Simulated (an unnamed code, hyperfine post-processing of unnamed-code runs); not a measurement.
# From spin density to shift: 7Li in LiTiP2O7

A spin-polarised calculation (DFT, PBEsol+U, plane-wave PAW, default files (PAW set soft_2), collinear spin, scalar-relativistic; the unnamed code) with all Ti moments parallel (S = 0.5 each) puts a spin density ρ↑ − ρ↓ of 0.002704 e/Å³, counted along the moments, at one Li nucleus (2 Ti through links of 92 to 96° (4)). Take g = 2, spin-only moments and Θ = 0 K (a pure Curie law); γ/2π of 7Li is 16.5483 MHz/T.

**Task.** Find the contact field, the hyperfine constant and the contact shift at 340 K and 380 K, supposing that the crystal is a paramagnet with these local moments at both.

1. A spin density ρ_s carries a moment density μB ρ_s, and the contact field is B_c = (2μ₀/3) μB ρ_s. For 1 e/Å³ that is 7.769 T, so B_c = 0.02101 T.

2. With H = A S·I summed over the ions, A = γB_c/(2πS) = 16.5483 × 0.02101 / 0.5 = 0.695 MHz.

3. In a field B0 the paramagnet reaches only a fraction of saturation, M/M_sat = g μB (S + 1) B0 / [3 k_B (T − Θ)]. At 340 K this is 1.9756e-03 per tesla, or 0.464 % at 2.35 T.

4. The shift is that fraction of B_c over B0, so B0 drops out: δ = 0.02101 × 1.9756e-03 × 10⁶ = 42 ppm at 340 K.

5. At 380 K it scales by (340 − Θ)/(380 − Θ) = 0.895, to 37 ppm.

6. The sign says that the spin at the nucleus is parallel to the Ti moments, as where half-filled orbitals delocalise onto the site. Over this level and the 2 others of the session's ladder with the same moment and an open gap (any hybrids aside), the field runs from 0.0124 to 0.0210 T. Orbital and pseudocontact parts are not included.

The run (unnamed code, SCF and fields at the nuclei, PBEsol+U, spin-polarised, LiTiP2O7, 22 atoms, k-mesh 5×3×4, cutoff 420 eV) took 12 s on 8 threads of AMD EPYC 9R45 (Zen 5), shared host.

[Hosts, paths, dates, database ids (printed as entryN), source tags and the programs' standing remarks are cut or masked in the printed files.]
